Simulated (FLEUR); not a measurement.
# Collinear magnetic orders of Li2CuO2 with FLEUR, part 4 of 4

Wanted: the moments of Li2CuO2 and the energy of each order that was tried.

FLEUR MaX-R8.1; PBE with U = 6 eV on Cu d; all-electron FLAPW, Dirac cores, scalar-relativistic bands.

So far, largest spin moment in the muffin-tin sphere (μB): step 2 (order 1, typed as ferro +) 0.702; step 3 (start 2: antiferro q=(1/2,1/2,1/2) +-) 0.699; step 5 (run 4 (antiferro q=(0,1/2,1/2) +-)) 0.701.

### 7. Start 6: no spin polarisation

A spinless run shows what the cell costs with no moments; under a U that can hold a penalty on part-filled orbitals beside the lost exchange.

The k list default-1 (kpts.xml, not shown) is a Γ-centred 10×10×10 mesh.

Input file inp.xml:

```
<?xml version="1.0" encoding="UTF-8" standalone="no"?>
<fleurInput fleurInputVersion="0.39">
   <comment>
      Li2CuO2
   </comment>
   <calculationSetup>
      <cutoffs Kmax="4.4" Gmax="13.2" GmaxXC="13.2" numbands="0"/>
      <scfLoop itmax="120" minDistance="0.0001" maxIterBroyd="15" imix="Anderson" alpha="0.05" precondParam="0.0" spinf="2.0" sdNocoIR="T"/>
      <coreElectrons ctail="T" frcor="F" kcrel="0" coretail_lmax="0"/>
      <xcFunctional name="pbe" relativisticCorrections="F"/>
      <magnetism jspins="1"/>
      <soc l_soc="F" theta="0.0" phi="0.0" spav="F"/>
      <expertModes spex="0" secvar="F"/>
      <geometryOptimization l_f="F" forcealpha="1.0" forcemix="BFGS" epsdisp="0.00001" epsforce="0.00001"/>
      <ldaU l_linMix="F" mixParam="0.05" spinf="1.0"/>
   </calculationSetup>
   <cell>
      <bzIntegration valenceElectrons="25.0" mode="hist" fermiSmearingEnergy="0.00183747">
         <kPointListSelection listName="default-1"/>
         <xi:include xmlns:xi="http://www.w3.org/2001/XInclude" href="kpts.xml"> </xi:include>
      </bzIntegration>
      <xi:include xmlns:xi="http://www.w3.org/2001/XInclude" href="sym.xml"> </xi:include>
      <bulkLattice scale="1.0">
         <bravaisMatrix>
            <row-1>   -2.7025162280517057     3.4529737152834805     8.8603588804120186</row-1>
            <row-2>    2.7025162280517057    -3.4529737152834805     8.8603588804120186</row-2>
            <row-3>    2.7025162280517057     3.4529737152834805    -8.8603588804120186</row-3>
         </bravaisMatrix>
      </bulkLattice>
   </cell>
   <atomSpecies>
      <species name="Lithium (Li)" element="Li" atomicNumber="3">
         <mtSphere radius="1.79" gridPoints="593" logIncrement="0.016"/>
         <atomicCutoffs lmax="6" lnonsphr="4"/>
         <electronConfig flipSpins="F">
            <coreConfig>(1s1/2)</coreConfig>
            <valenceConfig>(2s1/2)</valenceConfig>
            <stateOccupation state="(2s1/2)" spinUp="0.500000" spinDown="0.500000"/>
         </electronConfig>
         <energyParameters s="2" p="2" d="3" f="4"/>
      </species>
      <species name="Copper (Cu)" element="Cu" atomicNumber="29">
         <mtSphere radius="1.81" gridPoints="599" logIncrement="0.02"/>
         <atomicCutoffs lmax="8" lnonsphr="6"/>
         <electronConfig flipSpins="F">
            <coreConfig>(1s1/2) (2s1/2) (2p1/2) (2p3/2) (3s1/2) (3p1/2) (3p3/2)</coreConfig>
            <valenceConfig>(4s1/2) (3d3/2) (3d5/2)</valenceConfig>
            <stateOccupation state="(4s1/2)" spinUp="0.500000" spinDown="0.500000"/>
         </electronConfig>
         <energyParameters s="4" p="4" d="3" f="4"/>
         <ldaU l="2" U="6.0" J="0.0" l_amf="F"/>
      </species>
      <species name="Oxygen (O)" element="O" atomicNumber="8">
         <mtSphere radius="1.79" gridPoints="593" logIncrement="0.018"/>
         <atomicCutoffs lmax="6" lnonsphr="4"/>
         <electronConfig flipSpins="F">
            <coreConfig>(1s1/2)</coreConfig>
            <valenceConfig>(2s1/2) (2p1/2) (2p3/2)</valenceConfig>
            <stateOccupation state="(2p1/2)" spinUp="0.666667" spinDown="0.666667"/>
            <stateOccupation state="(2p3/2)" spinUp="1.333333" spinDown="1.333333"/>
         </electronConfig>
         <energyParameters s="2" p="2" d="3" f="4"/>
      </species>
   </atomSpecies>
   <atomGroups>
      <atomGroup species="Lithium (Li)">
         <relPos label="                   1">-.2131000000 .2869000000 1.000/2.000</relPos>
         <relPos label="                   2">.2131000000 -.2869000000 1.000/2.000</relPos>
         <force calculate="T" relaxXYZ="TTT"/>
      </atomGroup>
      <atomGroup species="Copper (Cu)">
         <relPos label="                   3">1.000/2.000 .0000000000 1.000/2.000</relPos>
         <force calculate="T" relaxXYZ="TTT"/>
      </atomGroup>
      <atomGroup species="Oxygen (O)">
         <relPos label="                   4">.3577000000 .3577000000 .0000000000</relPos>
         <relPos label="                   5">-.3577000000 -.3577000000 .0000000000</relPos>
         <force calculate="T" relaxXYZ="TTT"/>
      </atomGroup>
   </atomGroups>
   <output dos="F" band="F" slice="F">
      <bandDOS minEnergy="-.5*Htr" maxEnergy="0.5*Htr" sigma="0.015" storeEVData="T"/>
      <plotting iplot="0" polar="F">
         <plot TwoD="T" vec1="  1.0  0.0  0.0" vec2="  0.0  1.0  0.0" vec3="  0.0  0.0  1.0" zero="  0.0  0.0  0.0" file="plot"/>
      </plotting>
      <moessbauerParams electricFieldGradient="F" isomerShift="F" coreHyperfine="F" valenceHyperfine="F"/>
   </output>
</fleurInput>
```

Input file crystal.txt:

```
Li2CuO2
&input film=F cartesian=F /
-1.43011000000  1.82723500000  4.68870000000
1.43011000000  -1.82723500000  4.68870000000
1.43011000000  1.82723500000  -4.68870000000
1.8897261246
1.0 1.0 1.0

5
3 0.78690000000  0.28690000000  0.50000000000
3 0.21310000000  0.71310000000  0.50000000000
29 0.50000000000  0.00000000000  0.50000000000
8 0.35770000000  0.35770000000  0.00000000000
8 0.64230000000  0.64230000000  0.00000000000

&kpt div1=10 div2=10 div3=10 gamma=T /
```

On the command line:

```
> OMP_NUM_THREADS=1 inpgen -f crystal.txt > inpgen.log  # inp.xml is then edited as shown
> OMP_NUM_THREADS=1 mpirun -n 4 fleur_MPI > fleur.log
```

Output:

```text
[banner, memory and clock lines left out]
Welcome to FLEUR        (www.flapw.de)
      MaX-Release 8.1          (www.max-centre.eu)

 ========== k-point set info ==========
 Selected k-point list: default-1
 k-point list type: mesh
 0 x 0 x 0
 Number of k points: 172

 [... set-up left out ...]
 no density matrix found ... skipping LDA+U
Nuclear radius smaller than smallest radial mesh point for atom type 1 -- skipping its core isomer shift
 Reset of history
 Iteration:     1   Distance:      46.20348765 me/bohr^3
[...]
<sumOfEigenvalues value="    -1031.1437017567">
               <coreElectrons value="-1029.5843445677"/>
               <valenceElectrons value="-1.5593571891"/>
            </sumOfEigenvalues>
         [... left out ...]
            <freeEnergy value="-1820.5581974528"/>
            <extrapolationTo0K value="-1820.5577178605"/>
         </totalEnergy>
         [... left out ...]
         <ldaUDensityMatrixConvergence>
            <distance spin="1" distance="0.000003"/>
         </ldaUDensityMatrixConvergence>
         <densityConvergence units="me/bohr^3">
            <chargeDensity spin="1" distance="0.0000904879"/>
         </densityConvergence>
      </iteration>
```

Run time: 84 s. Hardware: 4 MPI ranks of Arm Neoverse V1, shared host; peak memory 0.24 GiB; 5.6 min of CPU time.

This step gave:

```
free energy                                                       : -49539.9123 eV
program's band gap on this mesh (in a metal only a level spacing) : 0.008988 eV
final state                                                       : non-magnetic (no spin polarisation)
```

It lies 703 meV a seeded atom over the first start.

### 8. Ranking

Free energies are divided by the number of seeded atoms, so that cells of unlike size compare. Wavevectors q in the names are fractions of the primitive cell's reciprocal vectors.

Orders:

```csv
start,final state,typed order kept,energy over the lowest (meV a seeded atom),largest sphere moment (μB),net moment (μB a primitive cell),mesh matched,CPU time (s)
ferro +,ferromagnetic,yes,2.357,0.7019,1,yes,657.9
"antiferro q=(1/2,1/2,1/2) +-",antiferromagnetic,yes,0,0.6993,0,yes,6459
"antiferro q=(0,1/2,1/2) +-",antiferromagnetic,yes,0.7271,0.7013,0,yes,5723
no spin polarisation,non-magnetic,-,705.3,0,0,yes,337.4
```

### 9. Results

| Quantity | Value |
| --- | --- |
| lowest state found | antiferromagnetic (typed antiferro q=(1/2,1/2,1/2) +-) |
| largest site spin moment | 0.699 μB |
| next finished state | antiferromagnetic, 0.727 meV a seeded atom higher |
| spinless run over the lowest (under a U no clean measure of the moments) | 705 meV a seeded atom |

The lowest state found is antiferromagnetic, reached from the start antiferro q=(1/2,1/2,1/2) +-, with moments up to 0.699 μB. The two lowest states lie so close that the mesh, the functional or spin–orbit coupling could swap them. 2 starts gave no converged result and are missing from the ranking; a lower order may hide there. Under a U a spinless run can be left with part-filled orbitals, which the U penalises, or fall into a low-spin state, so its energy is no clean measure of what the moments gain. Only 6 starts were tried; other patterns of signs, canted and longer-period orders were not. Computed site moments are spin alone, inside the muffin-tin sphere; measured ones also hold the orbital part and what lies outside the sphere, and fluctuations can lower them. Core electrons leak out of the spheres (0.12 e), which costs some accuracy.

Calculation against experiment:

```
        quantity  measured  PBE with U = 6 eV on Cu d
moment (Cu) (μB)      0.96             0.70 (-27.2 %)
```

Measured values from arxiv:2303.15639 (2023).

How well it matches: The moment is off by -27.2 %. No cell relaxation is part of this session.

[Logs and program files are shortened in this print: banners, set-up blocks, solver, clock and traceback lines can be left out without a mark of their own.]

[Logs are printed without paths, hosts, clocks, repeated set-up lines and the standing remarks that a program may print on its own settings, such as how far it seeks lower states.]

[Hosts, paths, dates, database ids (printed as entryN), source tags and the programs' standing remarks are cut or masked in the printed files.]

[Where a cell is said to come from a database of computed structures, the database is the Materials Project.]
